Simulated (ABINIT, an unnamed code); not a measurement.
## Selenium (P3_121): zone-centre phonons

Aim: the zone-centre modes of Selenium (P3_121).

Calculated with ABINIT 10.8.3; DFT LDA, scalar-relativistic, plane waves, HGH norm-conserving pseudopotentials.

Most raw output is cut from this account.

## 1. Set-up

The structure is trigonal, space group P3_121 (No. 152). Conventional cell: a = 3.936 Å, b = 3.936 Å, c = 5.126 Å, α = 90.00°, β = 90.00°, γ = 120.00°. Nearest to Se lie 2 Se at 2.45 Å.

Structure file:

```cif
data_structure
_symmetry_space_group_name_H-M 'P 1'
_symmetry_Int_Tables_number 1
_cell_length_a 3.9364
_cell_length_b 3.9364
_cell_length_c 5.1262
_cell_angle_alpha 90.000
_cell_angle_beta 90.000
_cell_angle_gamma 120.000
_cell_volume 68.79
loop_
_atom_site_label
_atom_site_type_symbol
_atom_site_fract_x
_atom_site_fract_y
_atom_site_fract_z
_atom_site_occupancy
Se1 Se 0.25679 0.00000 0.33333 1
Se2 Se 0.00000 0.25679 0.66667 1
Se3 Se 0.74321 0.74321 0.00000 1
```

## 2. Relaxing the cell and atoms

The harmonic expansion needs vanishing forces, and a free crystal bears no stress, so cell and atoms are brought to rest. Stress is more sensitive to the basis than forces are: the last 3 Ha under the cutoff are smoothed with ecutsm, and the cutoff is raised above that of the later runs.

The starting cell comes from a relaxation made beforehand in the unnamed code (LDA, PseudoDojo NC).

The input, relax.abi:

```
# relaxation
ionmov 2
optcell 2
dilatmx 1.08
ntime 40
tolmxf 1.0d-05
tolvrs 1.0d-14
prtwf 0
prtden 0
chksymtnons 0

# basis, mesh and filling
ecut 26.0
ecutsm 3.0
ixc 7
ngkpt 9 9 6
nshiftk 1
shiftk 0.0 0.0 0.0
istwfk *1
occopt 7
tsmear 0.001
nband 15
nstep 100
diemac 9.0
prtebands 0
prtgsr 0

# cell and atoms
acell 7.438682444 7.438682444 9.687107552
rprim 
    1.0 0.0 0.0
    -0.5 0.8660254038 0.0
    0.0 0.0 1.0
ntypat 1
znucl 34
natom 3
typat 1 1 1
xred 
    0.2567948631 0.0 1/3
    0.0 0.2567948631 2/3
    0.7432051369 0.7432051369 0.0
pp_dirpath "./pseudo"
pseudos "Se.hgh"
```

Started as:

```console
OMP_NUM_THREADS=1 mpirun -n 4 abinit relax.abi > relax.log
```

Run time: 5.4 min. Hardware: 4 MPI ranks of Intel Xeon Platinum 8559C (Emerald Rapids), shared host; 22 min of CPU time.

Step by step:

```tsv
step	energy less that of the first step (eV)	largest force (eV/Å)	volume (Å³)
1	0.0000	0.0396	68.79
2	-0.0001	0.0326	68.75
3	-0.0002	0.0099	68.65
4	-0.0002	0.0083	68.66
5	-0.0004	0.0069	68.86
6	-0.0004	0.0056	68.96
7	-0.0004	0.0025	69.00
8	-0.0004	0.0017	69.00
9	-0.0004	0.0001	69.00
10	-0.0004	0.0007	69.00
11	-0.0004	0.0006	68.99
12	-0.0004	0.0002	68.99
```

```tsv
conventional cell, symmetrised	before	after	change
a (Å)	3.936	3.948	+0.3 %
b (Å)	3.936	3.948	+0.3 %
c (Å)	5.126	5.112	-0.3 %
volume (Å³/atom)	22.93	23.00	+0.3 %
```

The relaxed structure:

```
Se
1.0
     3.94758    0.00000    0.00000
    -1.97379    3.41870    0.00000
     0.00000    0.00000    5.11226
Se
3
Direct
  0.25523 0.00000 0.33333
  0.00000 0.25523 0.66667
  0.74477 0.74477 0.00000
```

Read from the output:

```yaml
volume_per_atom: 23.00 Å³
pressure: -7.44e-4 GPa
gap_on_the_k_mesh: 0.3034 eV
```

The volume changes by +0.3 % from the cell with which this run began.

## 3. Ground state

First-order wavefunctions inherit every error of the ground state, hence the very tight tolvrs. Occupations are smeared.

The input, gs.abi:

```
# ground state
tolvrs 1.0d-16
prtden 1
prtwf 1

# basis, mesh and filling
ecut 20.0
ixc 7
ngkpt 10 10 6
nshiftk 1
shiftk 0.0 0.0 0.0
istwfk *1
occopt 7
tsmear 0.001
nband 15
nstep 100
diemac 9.0
prtebands 0
prtgsr 0

# cell and atoms
acell 7.459841174 7.459841174 9.660779081
rprim 
    1.0 0.0 0.0
    -0.5 0.8660254038 0.0
    0.0 0.0 1.0
ntypat 1
znucl 34
natom 3
typat 1 1 1
xred 
    0.2552270436 0.0 1/3
    0.0 0.2552270436 2/3
    0.7447729564 0.7447729564 0.0
pp_dirpath "./pseudo"
pseudos "Se.hgh"
```

Started as:

```console
OMP_NUM_THREADS=1 mpirun -n 4 abinit gs.abi > gs.log
```

Run time: 19 s. Hardware: 4 MPI ranks; 74 s of CPU time.

This step gave:

```
pressure          : -1.709 GPa
gap on the k-mesh : 0.6762 eV
```

The cell stands at -1.7 GPa: the relaxation ran with a smoothed and higher cutoff and on another k mesh.

## 4. Linear response at Γ

At q = 0 one unit cell holds all displacements. The response is solved for single atoms along the cell's directions, and symmetry skips those that follow from others. The crystal is treated as a metal, which screens a static field, so no field response is asked.

The input, dfpt_gamma.abi:

```

# common to the responses
getwfk_filepath "gso_WFK"
kptopt 2
nqpt 1
qpt 0.0 0.0 0.0
asr 0
chneut 0

# displacements
rfphon 1
rfatpol 1 3
rfdir 1 1 1
tolvrs 1.0d-10
prtwf 0

# basis, mesh and filling
ecut 20.0
ixc 7
ngkpt 10 10 6
nshiftk 1
shiftk 0.0 0.0 0.0
istwfk *1
occopt 7
tsmear 0.001
nband 15
nstep 100
diemac 9.0
prtebands 0
prtgsr 0

# cell and atoms
acell 7.459841174 7.459841174 9.660779081
rprim 
    1.0 0.0 0.0
    -0.5 0.8660254038 0.0
    0.0 0.0 1.0
ntypat 1
znucl 34
natom 3
typat 1 1 1
xred 
    0.2552270436 0.0 1/3
    0.0 0.2552270436 2/3
    0.7447729564 0.7447729564 0.0
pp_dirpath "./pseudo"
pseudos "Se.hgh"
```

Started as:

```console
OMP_NUM_THREADS=1 mpirun -n 4 abinit dfpt_gamma.abi > dfpt_gamma.log
```

Elapsed: 3.1 min, on 4 MPI ranks; 12 min of CPU time.

Read from the output:

```yaml
largest_acoustic_frequency_at_the_zone_centre_before_the_sum_rule: 3.3 cm⁻¹
highest_optical_zone_centre_mode_no_lo_to_term: 196.9 cm⁻¹
lowest_optical_zone_centre_mode: 135.6 cm⁻¹
```

The acoustic modes at Γ come out as far as 3.3 cm⁻¹ from zero, where they should vanish, a small numerical error.

## 5. Zone-centre analysis

anaddb reads the merged derivatives and imposes the acoustic sum rule.

The input, anaddb.abi:

```
ddb_filepath "gamma_DDB"
output_file "anaddb.abo"
outdata_prefix "anaddb"
asr 1
chneut 1
enunit 2
eivec 1
nph1l 1
qph1l 0.0 0.0 0.0 1.0
```

The input, mrgddb.in:

```
gamma_DDB
merged
2
dfpt_gammao_DDB
gso_DDB
```

Started as:

```console
mrgddb < mrgddb.in > mrgddb.log
OMP_NUM_THREADS=1 anaddb anaddb.abi > anaddb.log
```

Run time: 0.7 s. Hardware: 1 thread.

No LO-TO term; unit eigenvectors of the mass-weighted matrix, from anaddb's displacements. Modes at Γ:

```tsv
mode	frequency (cm⁻¹)
1	0.0
2	0.0
3	0.0
4	135.5
5	138.9
6	138.9
7	176.4
8	196.9
9	196.9
```

Displacements in mode 4 (135.5 cm⁻¹), the largest set to 1:
```
Se1  0.00  1.00  0.00
Se2 -0.87 -0.50  0.00
Se3  0.87 -0.50  0.00
```

Displacements in mode 8 (196.9 cm⁻¹), the largest set to 1:
```
Se1  0.00  0.16  1.00
Se2  0.14 -0.08 -0.48
Se3 -0.14 -0.08 -0.52
```

The rule moves no optical mode by more than 0.1 cm⁻¹.

## 6. Sum rules set otherwise (asr 0)

Without the rule the raw error of the acoustic modes shows.

anaddb.abi, as its differences from that of step 5:

```diff
@@ -3,4 +3,4 @@
 outdata_prefix "anaddb"
-asr 1
-chneut 1
+asr 0
+chneut 0
 enunit 2
```

mrgddb.in is that of step 5.

Run time: 0.74 s. Hardware: 1 thread.

Zone-centre frequencies as printed; negative means imaginary. Modes:

```tsv
mode	frequency (cm⁻¹)
1	-2.33
2	3.3
3	3.3
4	135.6
5	138.9
6	138.9
7	176.4
8	196.9
9	196.9
```

## 7. Outcome

| Quantity | Value |
| --- | --- |
| space group after relaxation | P3_121 |
| volume per atom | 23.0 Å³ |
| gap on the k-mesh | 0.676 eV |
| highest optical zone-centre mode (no LO-TO term) | 196.9 cm⁻¹ |
| lowest optical zone-centre mode | 135.6 cm⁻¹ |
| imaginary optical modes at the zone centre (no q mesh in this session) | none |

**Reading.** At the LDA level the optical modes of Selenium (P3_121) at the zone centre run from 136 to 197 cm⁻¹. The base run prints -1.7 GPa, mostly the error of a finite basis; the relaxation, with a smoothed and higher cutoff, had brought the cell to rest. An error of this size shows a cutoff that is short for these files. A gap of 0.68 eV stands on the final mesh although smearing was kept, so ε∞, Born charges and the LO-TO term are missing. These are harmonic frequencies at zero temperature: anharmonic shifts and linewidths and thermal expansion are left out.

[Host names and launcher messages were left out of these logs when they were recorded.]

[Logs are printed without paths, hosts, clocks, repeated set-up lines and the standing remarks that a program may print on its own settings, such as how far it seeks lower states.]

[Hosts, paths, dates, database ids (printed as entryN), source tags and the programs' standing remarks are cut or masked in the printed files.]
